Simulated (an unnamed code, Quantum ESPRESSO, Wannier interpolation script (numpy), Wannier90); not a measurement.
**NbH: spin Hall conductivity from Wannier functions**

How well does NbH turn a charge current into a spin current?

Program: the unnamed code. Level of theory: PBE, plane waves, spinors with spin–orbit coupling; Wannier interpolation. Results are calculated unless marked as measured.

### 1. The structure

Symmetry: I4/mmm, No. 139, tetragonal system. Conventional cell: a = 3.214 Å, b = 3.214 Å, c = 3.969 Å, α = 90.00°, β = 90.00°, γ = 90.00°. Nearest to Nb lie 6 H at 1.98 to 2.27 Å. H has 6 Nb at 1.98 to 2.27 Å nearest. Farther neighbours are not listed.

As a file:

```cif
data_structure
_symmetry_space_group_name_H-M 'I4/mmm'
_symmetry_Int_Tables_number 139
_cell_length_a 3.2139
_cell_length_b 3.2139
_cell_length_c 3.9686
_cell_angle_alpha 90.000
_cell_angle_beta 90.000
_cell_angle_gamma 90.000
_cell_volume 40.99
loop_
_atom_site_label
_atom_site_type_symbol
_atom_site_symmetry_multiplicity
_atom_site_Wyckoff_symbol
_atom_site_fract_x
_atom_site_fract_y
_atom_site_fract_z
_atom_site_occupancy
Nb1 Nb 2 a 0.00000 0.00000 0.00000 1
H1 H 2 b 0.00000 0.00000 0.50000 1
```

The cell is taken from the Materials Project. The cell comes from a database of computed structures and need not be a phase that has been made.

### 2. The state with spin–orbit coupling

A spin Hall current needs spin–orbit coupling here, so the states are spinors from the start. The run fixes the density and the energy scale for the windows of the Wannier step. A path through the zone is solved too, as a test for the model.

Contents of input.yaml:

```yaml
crystal:
  lattice:
    - [-1.606964, 1.606964, 1.984301]
    - [1.606964, -1.606964, 1.984301]
    - [1.606964, 1.606964, -1.984301]
  atoms:
    - { symbol: Nb, position: [0.0, 0.0, 0.0] }
    - { symbol: H, position: [0.5, 0.5, 0.0] }
kpoints:
  mp_grid: { grid: [9, 9, 9] }
  band_path:
    path:
      - [0.0, 0.0, 0.0]
      - [0.0, 0.0, 0.5]
      - [0.25, 0.25, 0.25]
      - [0.0, 0.5, 0.0]
      - [0.0, 0.0, 0.0]
      - [0.5, 0.5, -0.5]
    npoints: 15
scf:
  occupations: { method: fermi_dirac, width: 0.05 }
  n_extra_bands: 16
  max_iter: 120
hamiltonian:
  xc: pbe
magnetization:
  noncollinear: true
  spin_orbit: true
output:
  write_bands: true
  eigenvalues: true
checkpoint:
  write: ck
```

Run with:

```bash
dft run input.yaml --threads 2 --pin off --max-ram 6144MiB --backend cpu --events-out ev --progress --plain --runs-dir out
```

Numbers of over 12 decimals in the logs are rounded to 6 here.

The log of the run:

```text
scf.n_extra_bands = 16 over 14 filled bands (N_el = 14.0): the run solves 30 bands
Engine: dft, aarch64-unknown-linux-gnu
Pseudopotentials: kind: paw_fr
Pseudopotential: Nb, paw_fr, valence charge 13, recommended cutoff 420 eV (normal), Nb.paw#standard-fr
Pseudopotential: H, paw_fr, valence charge 1, recommended cutoff 420 eV (normal), H.paw#standard-fr
Functional definition: PBE
  parameter kappa = 0.804
  parameter beta = 0.066725
  exchange = pbe_x(kappa = kappa, mu = beta*pi^2/3)
  correlation = pbe_c(beta = beta)
non-collinear run that drives no moment, with spin-orbit: no starting moment large enough to seed its density (crystal.atoms[].spin), no starting occupations that ask for one, no magnetisation constraint and no magnetic field, so the semilocal B_xc is pinned to zero
Crystal: 2 atoms, lattice volume = 20.497 Å³
Basis set: ecut = 420 eV, 395 PW (Γ)
Bands: 30, of which v1, the nominal top of the filled ones, is band 14 counted from 1 (13 counted from 0)
Symmetry: 16 space group operations + 16 with time reversal
Magnetic group: BNS 139.532 (UNI 1192), of the structure as read, at distance tolerance 2.7e-5 Å
k-points: 75 of 729
Projection manifold: j_resolved (fully-relativistic pseudo-atomic orbitals)
Non-local potential: Nb, projectors of the file, l = 0: 3, l = 1: 4, l = 2: 4, l = 3: 2
Non-local potential: H, projectors of the file, l = 0: 2, l = 1: 2
PAW form: soft (Blöchl's): semilocal exchange-correlation on the pseudo side does not see the compensation charge
PAW one-centre angular grid: Nb, 590 points (default); XC on 64 Gauss nodes
PAW one-centre angular grid: H, 110 points (default); XC on 64 Gauss nodes
Initial density: superposition of atomic densities (chi_scale 0.1, normalization cell, long waves kept (reshape's long-wave potential 0.00 eV rms))
Initial wavefunctions: pseudopotential atomic-orbital guess
Functional: x = pbe(κ = 0.804, μ = 0.219515), c = pbe(β = 0.066725)
SCF iter   1: F=—  HF=-4570.318214 eV  |F-HF|=—  |Δ(HF+E_count)|=         —  Δρ=9.79e-2  dr2=2.35e0  dr2_m=0.00e0 (ungated)  ethr=3.10e-3  |M|=0.00e0 ∫|m|=0.00e0 μB  |m|>n=0.0e0 m-floor=0.0e0 τ_xc=0.0e0  β_m=0.30  ⟨swp⟩=5.5  Hψ=5121  notcnv=0  defer=242
preconditioner: auto → none  [metal: Δε(μ)=0.031 eV  Ē_g=13.168 eV  σ=0.050 eV  W_gap=0.15  n_scr=8 (ndim 8)  ℏωp=20.1 eV  f_vac=0.000  D(μ)=0.75/eV (n_scr^D=8)  sad-step TF]
SCF iter   2: F=—  HF=-4569.869087 eV  |F-HF|=—  |Δ(HF+E_count)|=   4.49e-1  Δρ=7.06e-2  dr2=1.21e0  dr2_m=0.00e0 (ungated)  ethr=3.10e-3  |M|=0.00e0 ∫|m|=0.00e0 μB  |m|>n=0.0e0 m-floor=0.0e0 τ_xc=0.0e0  β_m=0.65  ⟨swp⟩=2.0  Hψ=1689  notcnv=0  defer=632
SCF iter   3: F=—  HF=-4569.428058 eV  |F-HF|=—  |Δ(HF+E_count)|=   4.41e-1  Δρ=7.41e-3  dr2=4.41e-3  dr2_m=0.00e0 (ungated)  ethr=3.10e-3  |M|=0.00e0 ∫|m|=0.00e0 μB  |m|>n=0.0e0 m-floor=0.0e0 τ_xc=0.0e0  β_m=0.80  ⟨swp⟩=2.3  Hψ=1593  notcnv=0  defer=632
SCF iter   4: F=—  HF=-4569.429874 eV  |F-HF|=—  |Δ(HF+E_count)|=   1.82e-3  Δρ=1.01e-3  dr2=2.67e-4  dr2_m=0.00e0 (ungated)  ethr=3.15e-5  |M|=0.00e0 ∫|m|=0.00e0 μB  |m|>n=0.0e0 m-floor=0.0e0 τ_xc=0.0e0  β_m=0.76  ⟨swp⟩=2.8  Hψ=2033  notcnv=0  defer=642
SCF iter   5: F=—  HF=-4569.429784 eV  |F-HF|=—  |Δ(HF+E_count)|=   9.03e-5  Δρ=1.05e-4  dr2=6.87e-7  dr2_m=0.00e0 (ungated)  ethr=1.91e-6  |M|=0.00e0 ∫|m|=0.00e0 μB  |m|>n=0.0e0 m-floor=0.0e0 τ_xc=0.0e0  β_m=0.75  ⟨swp⟩=2.3  Hψ=1122  notcnv=0  defer=642
SCF iter   6: F=—  HF=-4569.429785 eV  |F-HF|=—  |Δ(HF+E_count)|=   8.24e-7  Δρ=2.38e-5  dr2=4.96e-8  dr2_m=0.00e0 (ungated)  ethr=7.14e-10  |M|=0.00e0 ∫|m|=0.00e0 μB  |m|>n=0.0e0 m-floor=0.0e0 τ_xc=0.0e0  β_m=0.79  ⟨swp⟩=8.1  Hψ=5566  notcnv=0
SCF iter   7: F=-4569.429785 eV  HF=-4569.429785 eV  |F-HF|=1.73e-10  |Δ(HF+E_count)|=   6.13e-9  Δρ=2.02e-6  dr2=2.49e-10  dr2_m=0.00e0 (ungated)  ethr=3.54e-10  |M|=0.00e0 ∫|m|=0.00e0 μB  |m|>n=0.0e0 m-floor=0.0e0 τ_xc=0.0e0  ⟨swp⟩=1.0  Hψ=2543  notcnv=0
SCF 1 converged in 7 iterations: F = -4569.429785 eV  dr2 = 2.49e-10
  greatest PAW one-centre occupation: 0.998 electrons in one spin orbital (limit 2), on the Nb atom at site 0 (counted from 0), in its partial waves of l = 0
NSCF: frozen V_eff on 76 k-points
SCF converged after 7 iterations
Magnetization: |M| = 0.0000 μB,  M = (+0.0000, +0.0000, +0.0000) μB
Absolute magnetization: 0.0000 μB (∫|m|)
  site 0: m = (+0.0000, +0.0000, +0.0000) μB, |m| = 0.0000 μB  (R = 0.82 Å)
  site 1: m = (+0.0000, +0.0000, +0.0000) μB, |m| = 0.0000 μB  (R = 0.82 Å)
Free energy (F): -4569.429785 eV
Harris-Foulkes:  -4569.429785 eV  (|F-HF|=1.73e-10)
Internal energy: -4569.422667 eV  (E = F + TS)
E sigma→0 (E₀):  -4569.426226 eV
Entropy (-TS):   -0.007118 eV (-3.559 meV/atom)
Fermi energy:    16.916645 eV
--- Per-component energies (eV) ---
  E_band       = -81.190155
  E_kinetic    = 408.081300
  E_local      = -726.092846  (includes V_loc(G=0)·N_el)
  E_nonlocal   = 120.560167
  E_hartree    = 224.629577
  E_xc         = -184.879068
  E_vxc        = -225.109458  (∫ρ·V_xc dr)
  E_paw        = -3074.620385  (= ΣΔE_a)
  E_vpaw       = -107.887457  (= ΣTr[D̂ρ^β])
  E_aug_tail   = -0.001172  (compensation charges beyond the density's cutoff)
  E_ewald      = -1337.100240
  E_smearing   = -0.007118  (= −TS)
  E_closure    = 0.000000  (closes the sum)
  Σ components = -4569.429785   (vs F -4569.429785, Δ=0.00e0)
--- Band table (eV; the first three rows and the last of 75) ---
  k-point 0: bands = [... 10 lower, 16.1754, 16.1754, 16.2410, 16.2410, 17.5664, 17.5664, 17.8745, 17.8745, ... 12 higher]
  k-point 1: bands = [... 10 lower, 15.8087, 15.8087, 16.6108, 16.6108, 17.3020, 17.3020, 17.7825, 17.7825, ... 12 higher]
  k-point 2: bands = [... 10 lower, 14.9593, 14.9593, 16.1572, 16.1572, 17.7800, 17.7800, 18.3625, 18.3625, ... 12 higher]
  k-point 74: bands = [... 10 lower, 13.4515, 13.4515, 19.1771, 19.1771, 19.9262, 19.9262, 20.9779, 20.9779, ... 12 higher]
```

Elapsed: 4.9 s, on 2 threads of Arm Neoverse V2, shared host; peak memory 0.36 GiB; 9.5 s of CPU time.

Numbers from this step:

```
Fermi energy : 16.92 eV
```

The run, held to time reversal, converged; its Fermi energy lies at 16.92 eV on this program's zero.

### 3. Overlaps and projections

Hall sums need up to millions of k-points, far too many to solve directly. Wannier functions carry the Hamiltonian from a coarse mesh to any point. States in the frozen window are kept exactly on the mesh, and the wide outer window gives the s and p orbitals states to project on.

Trial orbitals: Nb 5s, Nb 5p, Nb 4d and H 1s (20 spinor functions). The windows are counted from the Fermi energy of the run before: outer to 48.0 eV above it, frozen to 3.0 eV.

input.yaml, the sections that differ from step 2:

```yaml
kpoints:
  mp_grid: { grid: [9, 9, 9] }
checkpoint:
  read: ck
output:
  wannier:
    kmesh: [6, 6, 6]
    projections:
      - { species: Nb, l: s, shell: 5 }
      - { species: Nb, l: p, shell: 5 }
      - { species: Nb, l: d, shell: 4 }
      - { species: H, l: s, shell: 1 }
    seedname: w
    disentanglement: { window: [7.18, 64.92], frozen_window: [7.18, 19.92] }
# crystal, scf, hamiltonian, magnetization: as in step 2
```

The log of the run:

```text
Nb: the file doesn't list 5p, so it is added from the neutral free atom; the dataset's partial waves leave at most 1.7e-3 of an orbital's norm unspanned inside its sphere
[...]
Crystal: 2 atoms, lattice volume = 20.497 Å³
Basis set: ecut = 420 eV, 395 PW (Γ)
Bands: 30, of which v1, the nominal top of the filled ones, is band 14 counted from 1 (13 counted from 0)
Symmetry: 16 space group operations + 16 with time reversal
[...]
k-points: 75 of 729
Projection manifold: j_resolved (fully-relativistic pseudo-atomic orbitals)
[...]
Stability of the state it starts from, as read at its close in the noncollinear treatment: not read negative (Ritz values of 1 − χ₀K, real part plus size of imaginary part, from 0.97 to 1.1, by its mixing steps under the symmetry group of the SCF that read it)
[...]
iter 1 solved again at ethr=5.58e-8 eV; its pass at ethr=3.10e-3 eV (dr2=7.81e-6 eV) is discarded
SCF iter   1: F=—  HF=-4569.429785 eV  |F-HF|=—  |Δ(HF+E_count)|=         —  Δρ=1.93e-6  dr2=2.27e-10  dr2_m=0.00e0 (ungated)  ethr=5.58e-8  |M|=0.00e0 ∫|m|=0.00e0 μB  |m|>n=0.0e0 m-floor=0.0e0 τ_xc=0.0e0  β_m=0.30  ⟨swp⟩=3.8  Hψ=8355  notcnv=0
eigensolver tolerance schedule: the retry pair's looser diagonalisation over-reported the residual by 34468.59 of it (diagonalisation noise at 1.63 of the residual, at the tolerance the schedule requests for it); recorded, not acted on — ethr = c·dr2/N_el stays at c = 1.0e-1
[...]
SCF iter   2: F=-4569.429785 eV  HF=-4569.429785 eV  |F-HF|=1.05e-10  |Δ(HF+E_count)|=   6.17e-8  Δρ=1.51e-6  dr2=1.26e-10  dr2_m=0.00e0 (ungated)  ethr=1.62e-12  |M|=0.00e0 ∫|m|=0.00e0 μB  |m|>n=0.0e0 m-floor=0.0e0 τ_xc=0.0e0  ⟨swp⟩=5.5  Hψ=3939  notcnv=0
SCF 1 converged in 2 iterations: F = -4569.429785 eV  dr2 = 1.26e-10
[...]
NSCF: frozen V_eff on 33 k-points
the Wannier pass solved 33 of the 216 points of its mesh, and has the states at the others by symmetry: states obtained by the crystal's operations at points that were solved too leave a residual of 5.26e-13 eV (read by the count's bands and the next), within 8.33e-6 eV
[...]
SCF converged after 2 iterations
Magnetization: |M| = 0.0000 μB,  M = (+0.0000, +0.0000, +0.0000) μB
Absolute magnetization: 0.0000 μB (∫|m|)
  site 0: m = (+0.0000, +0.0000, +0.0000) μB, |m| = 0.0000 μB  (R = 0.82 Å)
  site 1: m = (+0.0000, +0.0000, +0.0000) μB, |m| = 0.0000 μB  (R = 0.82 Å)
Free energy (F): -4569.429785 eV
[...]
Internal energy: -4569.422667 eV  (E = F + TS)
E sigma→0 (E₀):  -4569.426226 eV
Entropy (-TS):   -0.007118 eV (-3.559 meV/atom)
Fermi energy:    16.916642 eV
[...]
--- Band table (eV; the first three rows and the last of 75) ---
  k-point 0: bands = [... 10 lower, 16.1754, 16.1754, 16.2410, 16.2410, 17.5664, 17.5664, 17.8745, 17.8745, ... 12 higher]
  k-point 1: bands = [... 10 lower, 15.8087, 15.8087, 16.6108, 16.6108, 17.3020, 17.3020, 17.7825, 17.7825, ... 12 higher]
  k-point 2: bands = [... 10 lower, 14.9593, 14.9593, 16.1572, 16.1572, 17.7800, 17.7800, 18.3625, 18.3625, ... 12 higher]
  k-point 74: bands = [... 10 lower, 13.4515, 13.4515, 19.1771, 19.1771, 19.9262, 19.9262, 20.9779, 20.9779, ... 12 higher]
```

Elapsed: 19 s, on 2 threads; peak memory 0.76 GiB.

The run wrote the overlaps, projections and energies for the next step.

(Continued in part 2 of 2.)

[Logs and program files are shortened in this print: banners, set-up blocks, solver, clock and traceback lines can be left out without a mark of their own.]

[Logs are printed without paths, hosts, clocks, repeated set-up lines and the standing remarks that a program may print on its own settings, such as how far it seeks lower states.]

[Hosts, paths, dates, database ids (printed as entryN), source tags and the programs' standing remarks are cut or masked in the printed files.]

[Where a cell is said to come from a database of computed structures, the database is the Materials Project.]

[Lattice constants of own cells that a recipe calls measured were typed without a cited source.]

[This study's Quantum ESPRESSO runs used version 7.5.]
